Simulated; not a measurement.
# NaCl (Fm-3m): I_Cl, q = −1

Aim: the structure, spin and electronic states of I_Cl in NaCl (Fm-3m) with charge −1. The model is a cell of 54 host atoms with 1 Cl taken out and 1 I put in.

Calculated with an electronic-structure code; plane-wave PAW DFT, PBEsol and HSE06; relaxation and single points of a defect supercell at fixed charge in a uniform background.

This is a report of a sequence of runs, with most program output left out.

In doubt: a hybrid run on one k-point (steps 3, 4), which bears on gaps, levels and energies.

### Step 1. Set-up

The cell holds 54 atoms: 27 Na, 26 Cl and 1 I. Cell: a = 11.883 Å, b = 11.883 Å, c = 11.883 Å, α = 60.0°, β = 60.0°, γ = 60.0°. It derives from NaCl (space group Fm-3m). Nearest the centre at fractional (0.500, 0.500, 0.500): I28 at 0.00 Å, Na47 at 2.80 Å, Na51 at 2.80 Å, Na35 at 2.80 Å, Na33 at 2.80 Å, Na45 at 2.80 Å, Na29 at 2.80 Å, Cl10 at 3.96 Å. The cell carries charge −1.

Structure file:

```xyz
54
Lattice="0.0000 8.4029 8.4029 8.4029 0.0000 8.4029 8.4029 8.4029 0.0000" Properties=species:S:1:pos:R:3 pbc="T T T"
Na    0.0000    0.0000    0.0000
Cl    2.8010    2.8010    2.8010
Na    2.8010    2.8010    0.0000
Cl    5.6019    5.6019    2.8010
Na    5.6019    5.6019    0.0000
Cl    8.4029    8.4029    2.8010
Na    2.8010    0.0000    2.8010
Cl    5.6019    2.8010    5.6019
Na    5.6019    2.8010    2.8010
Cl    8.4029    5.6019    5.6019
Na    8.4029    5.6019    2.8010
Cl   11.2038    8.4029    5.6019
Na    5.6019    0.0000    5.6019
Cl    8.4029    2.8010    8.4029
Na    8.4029    2.8010    5.6019
Cl   11.2038    5.6019    8.4029
Na   11.2038    5.6019    5.6019
Cl   14.0048    8.4029    8.4029
Na    0.0000    2.8010    2.8010
Cl    2.8010    5.6019    5.6019
Na    2.8010    5.6019    2.8010
Cl    5.6019    8.4029    5.6019
Na    5.6019    8.4029    2.8010
Cl    8.4029   11.2038    5.6019
Na    2.8010    2.8010    5.6019
Cl    5.6019    5.6019    8.4029
Na    5.6019    5.6019    5.6019
I     8.4029    8.4029    8.4029
Na    8.4029    8.4029    5.6019
Cl   11.2038   11.2038    8.4029
Na    5.6019    2.8010    8.4029
Cl    8.4029    5.6019   11.2038
Na    8.4029    5.6019    8.4029
Cl   11.2038    8.4029   11.2038
Na   11.2038    8.4029    8.4029
Cl   14.0048   11.2038   11.2038
Na    0.0000    5.6019    5.6019
Cl    2.8010    8.4029    8.4029
Na    2.8010    8.4029    5.6019
Cl    5.6019   11.2038    8.4029
Na    5.6019   11.2038    5.6019
Cl    8.4029   14.0048    8.4029
Na    2.8010    5.6019    8.4029
Cl    5.6019    8.4029   11.2038
Na    5.6019    8.4029    8.4029
Cl    8.4029   11.2038   11.2038
Na    8.4029   11.2038    8.4029
Cl   11.2038   14.0048   11.2038
Na    5.6019    5.6019   11.2038
Cl    8.4029    8.4029   14.0048
Na    8.4029    8.4029   11.2038
Cl   11.2038   11.2038   14.0048
Na   11.2038   11.2038   11.2038
Cl   14.0048   14.0048   14.0048
```

Screening for the image-charge correction: ε∞ = 2.56, ε0 = 6.02, from a response run on this crystal (DFPT, PBEsol) at that run's own cell.

The cell's shortest repeat is 11.9 Å.

The run is spin-polarised, with the moment locked to 1 μB.

### Step 2. Geometry, PBEsol

Each atom starts 0.05 Å or so off its site in a random direction: a symmetric start keeps its symmetry, and would miss off-centre moves and Jahn–Teller distortions. Forces are taken at one point at (¼, ¼, ¼). The cell holds 1 electron more than the neutral one, with a uniform background that keeps it neutral on the whole. The electron count is odd, so at least one spin is unpaired; this run locks the moment at 1 μB.

The input, qm1_M1.relax/input.yaml:

```yaml
crystal:
  lattice:
    - [0.0, 2.80096063, 2.80096063]
    - [2.80096063, 0.0, 2.80096063]
    - [2.80096063, 2.80096063, 0.0]
  atoms:
    - { symbol: Na, position: [0.0, 0.0, 0.0] }
    - { symbol: Cl, position: [0.5, 0.5, 0.5] }
  supercell: [3, 3, 3]
  defects: [{ substitution: { at: 27, symbol: I } }]
total_charge: -1
basis:
  ecutwfc: 420
  xc_grid: 2
hamiltonian:
  xc: pbesol
  pseudopotentials: { kind: paw, paw: { folder: soft_1 }, xc_functional: pbe }
kpoints:
  mp_grid: { grid: [1, 1, 1], shift: [0.25, 0.25, 0.25] }
magnetization:
  spin_polarized: true
  initial_magnetization: 1
  spin_locking: { lock_magnetization: hard }
scf:
  occupations: { method: fixed }
  max_iter: 80
output:
  forces: true
  charged_corrections:
    epsilon: 2.56
    static_epsilon: 6.02
    defect_position: [0.5, 0.5, 0.5]
relax:
  f_tol: 0.02
  max_steps: 60
  random_displacement: { amplitude: 0.05, seed: 3086 }
checkpoint:
  write: "../qm1_M1.relax.run"
  compress: false
  write_wavefunctions: true
  write_every: 100000
```

The run is started by

```sh
> dft run input.yaml --threads 8 --pin off --max-ram 18841MiB --backend cpu --events-out ev --progress --plain --runs-dir out
```

Run time: 46 s. Hardware: 8 threads of Arm Neoverse V2, shared host; peak memory 3.5 GiB.

Step by step:

| step | energy less that of the first step (eV) | largest force component (eV/Å) |
| --- | --- | --- |
| 1 | 0.0000 | 1.0183 |
| 2 | -0.4578 | 0.0955 |
| 3 | -0.4950 | 0.0290 |
| 4 | -0.4995 | 0.0019 |

The atoms that moved most (Å, from the sites as typed, ahead of the random displacement, the mean shift of all atoms taken out):

| atom | dx | dy | dz | length |
| --- | --- | --- | --- | --- |
| Na35 | 0.179 | -0.001 | 0.001 | 0.179 |
| Na33 | 0.001 | -0.179 | 0.000 | 0.179 |
| Na51 | -0.001 | 0.002 | 0.179 | 0.179 |
| Na47 | 0.000 | 0.179 | 0.000 | 0.179 |
| Na29 | -0.001 | 0.000 | -0.178 | 0.178 |
| Na45 | -0.178 | 0.000 | 0.000 | 0.178 |
| Cl18 | 0.053 | 0.000 | 0.000 | 0.053 |
| Cl14 | 0.000 | -0.053 | 0.000 | 0.053 |

The largest force component ends at 0.0019 eV/Å, within the tolerance of 0.02 eV/Å. The energy fell by 0.50 eV, counted from the randomly displaced start.

Neighbours of I28 at the end:

```csv
atom,distance (Å)
Na35,2.979
Na51,2.979
Na29,2.980
Na33,2.980
Na45,2.980
Na47,2.980
Cl34,3.987
Cl32,3.987
Cl12,3.987
Cl30,3.987
Cl10,3.988
Cl16,3.988
Cl26,3.988
Cl46,3.988
Cl40,3.988
Cl22,3.989
```

### Step 3. Geometry, HSE06

A change of functional changes the forces, most of all where a carrier localises, so the structure is relaxed again under HSE06.

The sampling is now the zone centre alone.

The input, qm1_M1.hrelax/input.yaml:

```yaml
crystal:
  checkpoint: "../qm1_M1.relax.run"
  host: checkpoint
total_charge: -1
basis:
  ecutwfc: 420
  xc_grid: 2
hamiltonian:
  xc: hse06
  pseudopotentials: { kind: paw, paw: { folder: soft_1 } }
kpoints:
  mp_grid: { grid: [1, 1, 1] }
magnetization:
  spin_polarized: true
  initial_magnetization: 1
  spin_locking: { lock_magnetization: hard }
scf:
  occupations: { method: fixed }
  max_iter: 80
output:
  forces: true
  charged_corrections:
    epsilon: 2.56
    static_epsilon: 6.02
    defect_position: [0.5, 0.5, 0.5]
relax:
  f_tol: 0.03
  max_steps: 40
  escape_saddle: false
checkpoint:
  read: "../qm1_M1.relax.run"
  write: "../qm1_M1.hrelax.run"
  compress: false
  write_wavefunctions: true
  write_every: 100000
```

Wall time 97 s (8 threads); peak memory 3 GiB; 12 min of CPU time.

Hardly anything moved in the relaxation; the energy changed by under 0.2 meV an atom.

The largest force component ends at 0.0114 eV/Å, within the tolerance of 0.03 eV/Å.

### Step 4. Single point

Exact exchange opens the gap and lessens the self-interaction that spreads bound carriers; this run is a single point that starts from the saved hybrid relaxation. This run also reports how far each state near the gap is spread, and the spin density at the nuclei.

The sampling is now one point at (¼, ¼, ¼).

The input, qm1_M1.hybq/input.yaml:

```yaml
crystal:
  checkpoint: "../qm1_M1.hrelax.run"
  host: checkpoint
total_charge: -1
basis:
  ecutwfc: 420
  xc_grid: 2
hamiltonian:
  xc: hse06
  pseudopotentials: { kind: paw, paw: { folder: soft_1 } }
kpoints:
  mp_grid: { grid: [1, 1, 1], shift: [0.25, 0.25, 0.25] }
magnetization:
  spin_polarized: true
  initial_magnetization: 1
  spin_locking: { lock_magnetization: hard }
scf:
  occupations: { method: fixed }
  max_iter: 80
output:
  forces: true
  charged_corrections:
    epsilon: 2.56
    static_epsilon: 6.02
    defect_position: [0.5, 0.5, 0.5]
  eigenvalues: true
  eigenstates: { localisation: true }
  populations: true
  efg: {}
  write_density: true
  write_potential: true
  volumetric_format: npy
checkpoint:
  read: "../qm1_M1.hrelax.run"
  write: "../qm1_M1.hybq.run"
  compress: false
  write_wavefunctions: false
  write_every: 100000
```

Run time: 5.4 min. Hardware: 8 threads; peak memory 5.1 GiB.

Under HSE06 at one point at (¼, ¼, ¼) the largest force component on this structure is 0.01 eV/Å.

From eigenstates.tsv, first k-point; energies on the run's zero. The participation number counts the atoms that a state is spread over, of 54; bands count from 0.

```csv
spin,band,energy (eV),occupation,participation,largest share on,share
down,215,0.216,1.00,20.8,Cl2,0.08
down,216,0.314,1.00,26.6,Cl52,0.05
down,217,0.314,1.00,26.6,Cl20,0.05
down,218,1.118,1.00,2.3,I28,0.65
down,219,1.179,1.00,2.5,I28,0.62
down,220,1.179,1.00,2.5,I28,0.62
down,221,7.230,0.00,52.9,Na27,0.02
down,222,8.475,0.00,53.5,Na9,0.02
down,223,8.921,0.00,50.2,Cl24,0.03
down,224,8.921,0.00,50.2,Cl12,0.03
down,225,8.927,0.00,51.1,Cl22,0.03
up,216,0.309,1.00,26.6,Cl52,0.05
up,217,0.309,1.00,26.6,Cl20,0.05
up,218,1.110,1.00,2.3,I28,0.65
up,219,1.173,1.00,2.5,I28,0.62
up,220,1.174,1.00,2.5,I28,0.62
up,221,6.996,1.00,52.9,Na27,0.02
up,222,8.373,0.00,53.5,Na9,0.02
up,223,8.826,0.00,50.3,Cl16,0.03
up,224,8.826,0.00,50.3,Cl12,0.03
up,225,8.836,0.00,51.2,Cl22,0.03
up,226,8.945,0.00,43.3,Cl2,0.04
```

Under HSE06 at one point at (¼, ¼, ¼), the highest filled state is spin up, spread over 53 of 54 atoms, and the lowest empty one, 0.23 eV above it, is spin down, spread over 53 of 54 atoms.

Valence electrons by atom (Löwdin), nearest atoms first, with the excess over far atoms of the same element, which can also hold differences between inequivalent host sites (the log counts sites from 0):

```csv
atom,distance from the centre (Å),electrons,excess
I28,0.01,17.572,-
Na47,2.97,8.331,0.008
Na35,2.98,8.331,0.008
Na29,2.98,8.331,0.008
Na51,2.98,8.331,0.008
Na45,2.98,8.331,0.008
Na33,2.99,8.331,0.008
Cl30,3.98,7.685,0.002
```

The largest moments in the atoms' spheres: Na53 0.01, Na27 0.01, Na9 0.01, Na41 0.01, Na21 0.01, Na25 0.01 μB.

Contact couplings A = (2/3) μ0 ge μB gN μN ρs / (2S h), for each element's most abundant magnetic isotope:

```
atom  isotope  distance from the centre (Å)  contact spin density (e/Å³)  A (MHz)
 I28     127I                          0.01                         2.96    395.0
 Cl6     35Cl                          5.65                         1.00     65.2
Cl50     35Cl                          5.65                         1.00     65.2
Cl18     35Cl                          5.65                         1.00     65.2
Cl14     35Cl                          5.66                         1.00     65.2
Cl38     35Cl                          5.66                         1.00     65.2
Cl42     35Cl                          5.64                         1.00     65.2
Cl52     35Cl                          6.86                        0.975     63.3
 Cl8     35Cl                          6.85                        0.975     63.3
 Cl4     35Cl                          6.85                        0.975     63.3
```

Electrostatic potential energy in the ac plane at fractional y = 0.500, through the centre, with atoms of Cl and I within 0.45 Å of it. With pseudopotentials it is smooth inside the atoms' cores, unlike the true potential.

Ten even steps from '0' (-37 eV) to '9' (8 eV), each cell a mean:
```
999999999999999999999999999999999
999888999999998889999999988999999
998311589999984114899999841258999
998400048999994000389999940003899
999830016999998300169999983001699
999986447999999964479999998634799
999999999999999999999999999999999
999999999999999999999999999999999
999999999999999999999999999999999
999889999999975568999999988899999
998412589999950122699999841158999
998300048999961485169999940003899
999830016999995156228999983001599
999986347999999631037999999644799
999999999999999998789999999999999
999999999999999999999999999999999
999999999999999999999999999999999
999889999999998899999999988999999
998412589999984125899999841258999
999400038999984000489999940003899
999830016999998300169999983001699
999986347999999853379999998633799
999999999999999999999999999999999
999999999999999999999999999999999
```
Columns run along a (11.9 Å; values clipped at the 3rd and 97th percentile), rows up along c (11.9 Å). Atoms in or near the plane, at fractional coordinates: Cl at (0.17, 0.17), Cl at (0.16, 0.50), Cl at (0.16, 0.83), Cl at (0.50, 0.16), I at (0.50, 0.50), Cl at (0.50, 0.83), Cl at (0.84, 0.16), Cl at (0.84, 0.50), Cl at (0.83, 0.83).

Valence density in the ac plane at fractional y = 0.500, through the centre, with atoms of Cl and I within 0.45 Å of it. It is the smooth field of the valence electrons, not physical close to the nuclei.

Values in units of 1e0 e/Å³, 13 rows by 16 columns, each cell a mean:
```
0.1 0.3 0.3 0.1 0.0 0.0 0.2 0.3 0.1 0.0 0.0 0.1 0.3 0.2 0.0 0.0
0.1 0.9 1.3 0.8 0.1 0.1 0.5 1.4 1.1 0.3 0.0 0.2 1.3 1.2 0.5 0.1
0.0 0.4 1.2 1.4 0.4 0.0 0.2 1.0 1.4 0.8 0.1 0.1 0.7 1.3 1.2 0.2
0.0 0.0 0.2 0.4 0.2 0.0 0.0 0.1 0.4 0.3 0.1 0.0 0.1 0.3 0.4 0.1
0.1 0.1 0.1 0.0 0.0 0.1 0.2 0.2 0.1 0.0 0.0 0.1 0.1 0.1 0.0 0.0
0.1 0.8 1.1 0.4 0.1 0.1 0.6 3.0 1.5 0.2 0.0 0.2 1.0 1.0 0.3 0.0
0.1 0.7 1.2 1.4 0.3 0.1 0.4 6.1 9.6 1.1 0.1 0.1 1.0 1.2 1.2 0.2
0.0 0.1 0.5 0.9 0.3 0.0 0.1 0.4 1.7 0.7 0.2 0.0 0.2 0.7 0.8 0.2
0.0 0.1 0.1 0.1 0.1 0.0 0.0 0.1 0.1 0.1 0.1 0.0 0.0 0.1 0.1 0.1
0.1 0.5 0.6 0.2 0.0 0.1 0.3 0.6 0.3 0.1 0.0 0.2 0.6 0.5 0.1 0.0
0.1 0.9 1.3 1.2 0.2 0.1 0.4 1.4 1.2 0.4 0.0 0.2 1.3 1.2 0.9 0.1
0.0 0.2 0.9 1.3 0.4 0.1 0.1 0.7 1.3 0.8 0.1 0.0 0.4 1.1 1.1 0.2
0.0 0.0 0.1 0.2 0.1 0.0 0.0 0.1 0.2 0.2 0.1 0.0 0.0 0.1 0.2 0.1
```
Columns run along a (11.9 Å), rows up along c (11.9 Å). Atoms in or near the plane, at fractional coordinates: Cl at (0.17, 0.17), Cl at (0.16, 0.50), Cl at (0.16, 0.83), Cl at (0.50, 0.16), I at (0.50, 0.50), Cl at (0.50, 0.83), Cl at (0.84, 0.16), Cl at (0.84, 0.50), Cl at (0.83, 0.83).

From the caveats of place-levels on the HSE06 run of this state at one point at (¼, ¼, ¼), each cut to its opening words:

- charge −1 (1 μB): its energy less the host's errs by more the larger the cell: their exchange is not summed between the same points
- charge −1 (1 μB): how wide its charge is, is not read beside other atoms or cores, and a band state would take no correction
- charge −1 (1 μB): a band-filling correction moves a carrier to the host's band edge, which changes its energy by -0.323 eV
- charge −1 (1 μB): its alignment with the host at atomic sites is doubtful: the cell is too small to show whether the defect's potential has decayed: take a larger one
- charge −1 (1 μB): flagged: gap may close across zone
- charge −1 (1 μB): flagged: stability check not made

### Step 5. Outcome

```yaml
charge: −1
total_moment: 1.00 μB, locked in the input
energy_gained_in_the_first_finished_relaxation_of_this_state_as_set_up: 0.50 eV, from the randomly displaced start
largest_displacement_from_the_ideal_sites_pbesol: 0.18 Å
neighbours_of_i28_pbesol: Na 2.98, Na 2.98, Na 2.98, Na 2.98, Na 2.98, Na 2.98 Å
move_of_i28_off_its_site: 0.00 Å
highest_filled_state_at_the_first_k_point: spin up, spread over 53 of 54 atoms
lowest_empty_state_at_the_first_k_point: 0.23 eV above it, spin down, spread over 53 of 54 atoms
largest_moment_in_an_atom_s_sphere: 0.01 μB on Na53, 4.8 Å from the centre; 7 or more others come within a tenth of that
```

What this shows: At charge −1 the cell relaxes by 0.50 eV from its start (a figure that depends in part on that start) in its first finished relaxation; after the last one (PBEsol) atoms stand up to 0.18 Å from the ideal sites; at the first k-point the highest filled state is spread over 53 of 54 atoms and the lowest empty one lies 0.23 eV above it. place-levels (HSE06) holds charge −1 at 1 μB, and puts (0/−1) at 6.61 eV (with band filling) above the valence top, with a gap of 6.57 eV. The energy fell by 0.499 eV from the randomly displaced start; against the sites as typed, Na35 ends farthest off, by 0.18 Å, once the mean shift is taken out. The forces under HSE06 were under the tolerance (0.03 eV/Å) from the start, so no atom moved. Under HSE06 at one point at (¼, ¼, ¼), the place-levels run that reads this state adds a band-filling term of -0.32 eV, which it does where it finds carriers beyond a band edge of the host. Under HSE06 the spin or a carrier reads as spread out; as far as it is, those hyperfine couplings shrink as the cell grows and aren't those of a centre alone. Limits: one k-point off the zone centre stands for the whole zone; spin–orbit coupling, which can matter with heavy atoms, is left out.

[Logs are printed without paths, hosts, clocks, repeated set-up lines and the standing remarks that a program may print on its own settings, such as how far it seeks lower states.]

[Hosts, paths, dates, database ids (printed as entryN), source tags and the programs' standing remarks are cut or masked in the printed files.]

[A defect's name tells the site on which it was built; relaxed atoms can leave that site.]

[For some hosts the program warned that the k-mesh of the response run may be too coarse for force constants and the static dielectric constant; such warnings are not shown here.]
